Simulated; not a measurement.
# Preparing LiNbF6 (R-3) as a host crystal, part 2 of 3

Aim: the runs on the perfect crystal LiNbF6 (R-3) that a defect calculation needs first.

Plane-wave PAW DFT, PBEsol; single point of the host's primitive cell on a dense mesh (the session's first sound run).

So far: The starting structure; Primitive cell on a dense mesh; Self-consistent run.

## (4) Defect free supercell relaxed from its symmetric sites

This cell, the one that will hold the defects, is built from the relaxed host. Its coarser k-points can move the atoms a little, so it is relaxed from the symmetric sites, as the reference for the test of stability.

This step: plane-wave PAW DFT, PBEsol; relaxation of the defect-free supercell from its symmetric sites.

Contents of pristine.symmetric/input.yaml:

```yaml
crystal:
  lattice:
    - [5.5582831608, 3.2090763124, 9.0824232558]
    - [-5.5582831608, 3.2090763124, 9.0824232558]
    - [0.0, -6.4181525251, 9.0824232911]
  atoms:
    - { symbol: Li, position: [0.25, 0.25, 0.25] }
    - { symbol: Nb, position: [0.0, 0.0, 0.0] }
    - { symbol: F, position: [0.1209696502, 0.3801561552, 0.3779706982] }
    - { symbol: F, position: [0.3801561552, 0.3779706982, 0.1209696502] }
    - { symbol: F, position: [0.3779706982, 0.1209696502, 0.3801561552] }
    - { symbol: F, position: [0.3790303498, 0.1198438448, 0.1220293018] }
    - { symbol: F, position: [0.1198438448, 0.1220293018, 0.3790303498] }
    - { symbol: F, position: [0.1220293018, 0.3790303498, 0.1198438448] }
    - { symbol: Li, position: [0.25, 0.25, 0.75] }
    - { symbol: Nb, position: [0.0, 0.0, 0.5] }
    - { symbol: F, position: [0.1209696502, 0.3801561552, 0.8779706982] }
    - { symbol: F, position: [0.3801561552, 0.3779706982, 0.6209696502] }
    - { symbol: F, position: [0.3779706982, 0.1209696502, 0.8801561552] }
    - { symbol: F, position: [0.3790303498, 0.1198438448, 0.6220293018] }
    - { symbol: F, position: [0.1198438448, 0.1220293018, 0.8790303498] }
    - { symbol: F, position: [0.1220293018, 0.3790303498, 0.6198438448] }
    - { symbol: Li, position: [0.25, 0.75, 0.25] }
    - { symbol: Nb, position: [0.0, 0.5, 0.0] }
    - { symbol: F, position: [0.1209696502, 0.8801561552, 0.3779706982] }
    - { symbol: F, position: [0.3801561552, 0.8779706982, 0.1209696502] }
    - { symbol: F, position: [0.3779706982, 0.6209696502, 0.3801561552] }
    - { symbol: F, position: [0.3790303498, 0.6198438448, 0.1220293018] }
    - { symbol: F, position: [0.1198438448, 0.6220293018, 0.3790303498] }
    - { symbol: F, position: [0.1220293018, 0.8790303498, 0.1198438448] }
    - { symbol: Li, position: [0.25, 0.75, 0.75] }
    - { symbol: Nb, position: [0.0, 0.5, 0.5] }
    - { symbol: F, position: [0.1209696502, 0.8801561552, 0.8779706982] }
    - { symbol: F, position: [0.3801561552, 0.8779706982, 0.6209696502] }
    - { symbol: F, position: [0.3779706982, 0.6209696502, 0.8801561552] }
    - { symbol: F, position: [0.3790303498, 0.6198438448, 0.6220293018] }
    - { symbol: F, position: [0.1198438448, 0.6220293018, 0.8790303498] }
    - { symbol: F, position: [0.1220293018, 0.8790303498, 0.6198438448] }
    - { symbol: Li, position: [0.75, 0.25, 0.25] }
    - { symbol: Nb, position: [0.5, 0.0, 0.0] }
    - { symbol: F, position: [0.6209696502, 0.3801561552, 0.3779706982] }
    - { symbol: F, position: [0.8801561552, 0.3779706982, 0.1209696502] }
    - { symbol: F, position: [0.8779706982, 0.1209696502, 0.3801561552] }
    - { symbol: F, position: [0.8790303498, 0.1198438448, 0.1220293018] }
    - { symbol: F, position: [0.6198438448, 0.1220293018, 0.3790303498] }
    - { symbol: F, position: [0.6220293018, 0.3790303498, 0.1198438448] }
    - { symbol: Li, position: [0.75, 0.25, 0.75] }
    - { symbol: Nb, position: [0.5, 0.0, 0.5] }
    - { symbol: F, position: [0.6209696502, 0.3801561552, 0.8779706982] }
    - { symbol: F, position: [0.8801561552, 0.3779706982, 0.6209696502] }
    - { symbol: F, position: [0.8779706982, 0.1209696502, 0.8801561552] }
    - { symbol: F, position: [0.8790303498, 0.1198438448, 0.6220293018] }
    - { symbol: F, position: [0.6198438448, 0.1220293018, 0.8790303498] }
    - { symbol: F, position: [0.6220293018, 0.3790303498, 0.6198438448] }
    - { symbol: Li, position: [0.75, 0.75, 0.25] }
    - { symbol: Nb, position: [0.5, 0.5, 0.0] }
    - { symbol: F, position: [0.6209696502, 0.8801561552, 0.3779706982] }
    - { symbol: F, position: [0.8801561552, 0.8779706982, 0.1209696502] }
    - { symbol: F, position: [0.8779706982, 0.6209696502, 0.3801561552] }
    - { symbol: F, position: [0.8790303498, 0.6198438448, 0.1220293018] }
    - { symbol: F, position: [0.6198438448, 0.6220293018, 0.3790303498] }
    - { symbol: F, position: [0.6220293018, 0.8790303498, 0.1198438448] }
    - { symbol: Li, position: [0.75, 0.75, 0.75] }
    - { symbol: Nb, position: [0.5, 0.5, 0.5] }
    - { symbol: F, position: [0.6209696502, 0.8801561552, 0.8779706982] }
    - { symbol: F, position: [0.8801561552, 0.8779706982, 0.6209696502] }
    - { symbol: F, position: [0.8779706982, 0.6209696502, 0.8801561552] }
    - { symbol: F, position: [0.8790303498, 0.6198438448, 0.6220293018] }
    - { symbol: F, position: [0.6198438448, 0.6220293018, 0.8790303498] }
    - { symbol: F, position: [0.6220293018, 0.8790303498, 0.6198438448] }
basis:
  ecutwfc: 420
  xc_grid: 2
hamiltonian:
  xc: pbesol
kpoints:
  mp_grid: { grid: [1, 1, 1], shift: [0.25, 0.25, 0.25] }
scf:
  occupations: { method: fermi_dirac, width: 0.01 }
  max_iter: 80
output:
  forces: true
relax:
  f_tol: 0.01
  max_steps: 60
  escape_saddle: false
checkpoint:
  write: "../pristine.symmetric.run"
  compress: false
  write_wavefunctions: false
  write_every: 100000
```

Started as:

```sh
> dft run input.yaml --threads 4 --pin off --max-ram 7536MiB --backend cpu --events-out ev --progress --plain --runs-dir out
```

Numbers of over 12 decimals in the logs are rounded to 6 here.

What it wrote:

```text
[... repeated set-up lines and file paths are left out, and long positions are rounded to six places ...]
[...]
Crystal: 64 atoms, lattice volume = 972.017 Å³
Basis set: ecut = 420 eV, 18907 PW (Γ), exchange–correlation on 150×150×150 points (8 copies of the dense FFT grid, shifted against one another)
Bands: 296, of which v1, the nominal top of the filled ones, is band 232 counted from 1 (231 counted from 0)
Symmetry: 48 space group operations
[...]
k-points: 1
[...]
SCF iter   1: F=—  HF=-76076.744345 eV  |F-HF|=—  |Δ(HF+E_count)|=         —  Δρ=1.39e-2  dr2=1.42e0  ethr=1.77e-3  ⟨swp⟩=6.0  Hψ=1030  notcnv=0  defer=27
[...]
SCF iter   7: F=-76076.405264 eV  HF=-76076.405264 eV  |F-HF|=1.11e-7  |Δ(HF+E_count)|=   1.89e-6  Δρ=3.26e-6  dr2=1.79e-7  ethr=5.39e-10  ⟨swp⟩=3.0  Hψ=751  notcnv=0
SCF 1 converged in 7 iterations: F = -76076.405264 eV  dr2 = 1.79e-7
[...]
relax step   1: F+E_penalty+E_count = -76076.40526375 eV  Δ(F+E_penalty+E_count) = +0.000e0 eV  max|allowed force component| = 7.965e-3 eV/Å  Δτ_max = 0.0000 Å  (7 SCF iters, dr2 threshold 2.50e-6 eV, accepted)
[...]
iter 1 solved again at ethr=3.85e-11 eV; its pass at ethr=3.10e-3 eV (dr2=1.78e-7 eV) is discarded
[...]
SCF iter   2: F=-76076.405264 eV  HF=-76076.405264 eV  |F-HF|=5.61e-8  |Δ(HF+E_count)|=   6.39e-8  Δρ=2.15e-6  dr2=9.13e-8  ethr=2.16e-11  ⟨swp⟩=2.0  Hψ=714  notcnv=0
SCF 2 converged in 2 iterations: F = -76076.405264 eV  dr2 = 9.13e-8
relax step   2: F+E_penalty+E_count = -76076.40526376 eV  Δ(F+E_penalty+E_count) = -8.804e-9 eV  max|allowed force component| = 7.963e-3 eV/Å  Δτ_max = 0.0000 Å  (2 SCF iters, accepted)
SCF converged after 2 iterations
Free energy (F): -76076.405264 eV
[...]
Internal energy: -76076.405264 eV  (E = F + TS)
E sigma→0 (E₀):  -76076.405264 eV
Fermi energy:    1.667378 eV
[...]
--- Forces (eV/Å), atoms counted from 1 ---
  atom   1  Li    -0.00000000     0.00000000     0.00000000
  atom   2  Nb     0.00000000    -0.00000000    -0.00000000
  atom   3  F     -0.00685086    -0.00405992     0.00181732
  atom   4  F     -0.00009056     0.00796298     0.00181732
  atom   5  F      0.00694142    -0.00390306     0.00181732
  atom   6  F      0.00685086     0.00405992    -0.00181732
  atom   7  F      0.00009056    -0.00796298    -0.00181732
  atom   8  F     -0.00694142     0.00390306    -0.00181732
  atom   9  Li     0.00000000    -0.00000000     0.00000000
  atom  10  Nb    -0.00000000     0.00000000     0.00000000
  atom  11  F     -0.00685086    -0.00405992     0.00181732
  atom  12  F     -0.00009056     0.00796298     0.00181732
  atom  13  F      0.00694142    -0.00390306     0.00181732
  atom  14  F      0.00685086     0.00405992    -0.00181732
  atom  15  F      0.00009056    -0.00796298    -0.00181732
  atom  16  F     -0.00694142     0.00390306    -0.00181732
  atom  17  Li    -0.00000000     0.00000000     0.00000000
  atom  18  Nb    -0.00000000     0.00000000     0.00000000
  atom  19  F     -0.00685086    -0.00405992     0.00181732
  atom  20  F     -0.00009056     0.00796298     0.00181732
  atom  21  F      0.00694142    -0.00390306     0.00181732
  atom  22  F      0.00685086     0.00405992    -0.00181732
  atom  23  F      0.00009056    -0.00796298    -0.00181732
  atom  24  F     -0.00694142     0.00390306    -0.00181732
  atom  25  Li    -0.00000000    -0.00000000     0.00000000
  atom  26  Nb     0.00000000     0.00000000     0.00000000
  atom  27  F     -0.00685086    -0.00405992     0.00181732
  atom  28  F     -0.00009056     0.00796298     0.00181732
  atom  29  F      0.00694142    -0.00390306     0.00181732
  atom  30  F      0.00685086     0.00405992    -0.00181732
  atom  31  F      0.00009056    -0.00796298    -0.00181732
  atom  32  F     -0.00694142     0.00390306    -0.00181732
  atom  33  Li     0.00000000     0.00000000     0.00000000
  atom  34  Nb    -0.00000000     0.00000000    -0.00000000
  atom  35  F     -0.00685086    -0.00405992     0.00181732
  atom  36  F     -0.00009056     0.00796298     0.00181732
  atom  37  F      0.00694142    -0.00390306     0.00181732
  atom  38  F      0.00685086     0.00405992    -0.00181732
  atom  39  F      0.00009056    -0.00796298    -0.00181732
  atom  40  F     -0.00694142     0.00390306    -0.00181732
[...]
atom  53  F      0.00694142    -0.00390306     0.00181732
  atom  54  F      0.00685086     0.00405992    -0.00181732
  atom  55  F      0.00009056    -0.00796298    -0.00181732
  atom  56  F     -0.00694142     0.00390306    -0.00181732
  atom  57  Li     0.00000000    -0.00000000    -0.00000000
  atom  58  Nb    -0.00000000     0.00000000     0.00000000
  atom  59  F     -0.00685086    -0.00405992     0.00181732
  atom  60  F     -0.00009056     0.00796298     0.00181732
  atom  61  F      0.00694142    -0.00390306     0.00181732
  atom  62  F      0.00685086     0.00405992    -0.00181732
  atom  63  F      0.00009056    -0.00796298    -0.00181732
  atom  64  F     -0.00694142     0.00390306    -0.00181732
  max |Σ_I F_I| component: 4.42e-17 eV/Å
--- Relaxed structure (2 steps of the walk, 2 accepted, 0 SCFs on fresh bases) ---
  F+E_penalty+E_count = -76076.40526376 eV   max|allowed force component| = 7.963e-3 eV/Å
  atoms:
    - { symbol: Li, position: [0.250000, 0.250000, 0.250000] }
    - { symbol: Nb, position: [0.0, 0.0, 0.0] }
    - { symbol: F, position: [0.120970, 0.3801561552, 0.377971] }
    - { symbol: F, position: [0.380156, 0.377971, 0.120970] }
    - { symbol: F, position: [0.377971, 0.120970, 0.380156] }
    - { symbol: F, position: [0.3790303498, 0.119844, 0.1220293018] }
    - { symbol: F, position: [0.119844, 0.122029, 0.3790303498] }
    - { symbol: F, position: [0.122029, 0.3790303498, 0.1198438448] }
    - { symbol: Li, position: [0.250000, 0.250000, 0.75] }
    - { symbol: Nb, position: [2.7755575615628914e-17, 2.7755575615628914e-17, 0.5] }
    - { symbol: F, position: [0.120970, 0.3801561552, 0.877971] }
    - { symbol: F, position: [0.380156, 0.377971, 0.620970] }
    - { symbol: F, position: [0.377971, 0.120970, 0.8801561552] }
    - { symbol: F, position: [0.379030, 0.119844, 0.6220293018] }
    - { symbol: F, position: [0.119844, 0.122029, 0.879030] }
    - { symbol: F, position: [0.122029, 0.379030, 0.619844] }
    - { symbol: Li, position: [0.250000, 0.750000, 0.250000] }
    - { symbol: Nb, position: [2.7755575615628914e-17, 0.5, 2.7755575615628914e-17] }
    - { symbol: F, position: [0.1209696502, 0.880156, 0.377971] }
    - { symbol: F, position: [0.380156, 0.877971, 0.1209696502] }
    - { symbol: F, position: [0.377971, 0.6209696502, 0.380156] }
    - { symbol: F, position: [0.379030, 0.619844, 0.122029] }
    - { symbol: F, position: [0.119844, 0.6220293018, 0.3790303498] }
    - { symbol: F, position: [0.122029, 0.879030, 0.119844] }
    - { symbol: Li, position: [0.250000, 0.750000, 0.75] }
    - { symbol: Nb, position: [5.551115123125783e-17, 0.5, 0.5] }
    - { symbol: F, position: [0.120970, 0.880156, 0.8779706982] }
    - { symbol: F, position: [0.380156, 0.877971, 0.6209696502] }
    - { symbol: F, position: [0.377971, 0.620970, 0.8801561552] }
    - { symbol: F, position: [0.3790303498, 0.619844, 0.622029] }
    - { symbol: F, position: [0.119844, 0.6220293018, 0.8790303498] }
    - { symbol: F, position: [0.122029, 0.8790303498, 0.6198438448] }
    - { symbol: Li, position: [0.750000, 0.250000, 0.250000] }
    - { symbol: Nb, position: [0.5, 2.7755575615628914e-17, 2.7755575615628914e-17] }
    - { symbol: F, position: [0.620970, 0.380156, 0.377971] }
    - { symbol: F, position: [0.880156, 0.377971, 0.1209696502] }
    - { symbol: F, position: [0.8779706982, 0.120970, 0.380156] }
    - { symbol: F, position: [0.8790303498, 0.119844, 0.122029] }
    - { symbol: F, position: [0.619844, 0.122029, 0.3790303498] }
    - { symbol: F, position: [0.6220293018, 0.379030, 0.119844] }
    - { symbol: Li, position: [0.750000, 0.250000, 0.75] }
    - { symbol: Nb, position: [0.5, 5.551115123125783e-17, 0.5] }
    - { symbol: F, position: [0.620970, 0.380156, 0.8779706982] }
    - { symbol: F, position: [0.880156, 0.377971, 0.6209696502] }
    - { symbol: F, position: [0.877971, 0.120970, 0.8801561552] }
    - { symbol: F, position: [0.8790303498, 0.119844, 0.622029] }
    - { symbol: F, position: [0.619844, 0.122029, 0.8790303498] }
    - { symbol: F, position: [0.6220293018, 0.379030, 0.6198438448] }
    - { symbol: Li, position: [0.750000, 0.750000, 0.250000] }
    - { symbol: Nb, position: [0.5, 0.5, 5.551115123125783e-17] }
    - { symbol: F, position: [0.6209696502, 0.880156, 0.377971] }
    - { symbol: F, position: [0.880156, 0.8779706982, 0.120970] }
    - { symbol: F, position: [0.8779706982, 0.620970, 0.380156] }
    - { symbol: F, position: [0.879030, 0.619844, 0.122029] }
    - { symbol: F, position: [0.619844, 0.622029, 0.379030] }
    - { symbol: F, position: [0.6220293018, 0.879030, 0.119844] }
    - { symbol: Li, position: [0.750000, 0.750000, 0.750000] }
    - { symbol: Nb, position: [0.500000, 0.500000, 0.500000] }
    - { symbol: F, position: [0.620970, 0.880156, 0.877971] }
    - { symbol: F, position: [0.880156, 0.877971, 0.6209696502] }
    - { symbol: F, position: [0.8779706982, 0.620970, 0.8801561552] }
    - { symbol: F, position: [0.8790303498, 0.6198438448, 0.6220293018] }
    - { symbol: F, position: [0.619844, 0.622029, 0.879030] }
    - { symbol: F, position: [0.6220293018, 0.879030, 0.6198438448] }
```

Run time: 12 s. Hardware: 4 threads of Arm Neoverse V1, shared host; peak memory 1.7 GiB.

No atom moved by 0.005 Å in the relaxation.

(Part 2 of 3 ends here.)

[Logs are printed without paths, hosts, clocks, repeated set-up lines and the standing remarks that a program may print on its own settings, such as how far it seeks lower states.]

[Hosts, paths, dates, database ids (printed as entryN), source tags and the programs' standing remarks are cut or masked in the printed files.]

[Runs of the host that timed out are not shown.]

[For some hosts the program warned that the k-mesh of the response run may be too coarse for force constants and the static dielectric constant; such warnings are not always shown.]
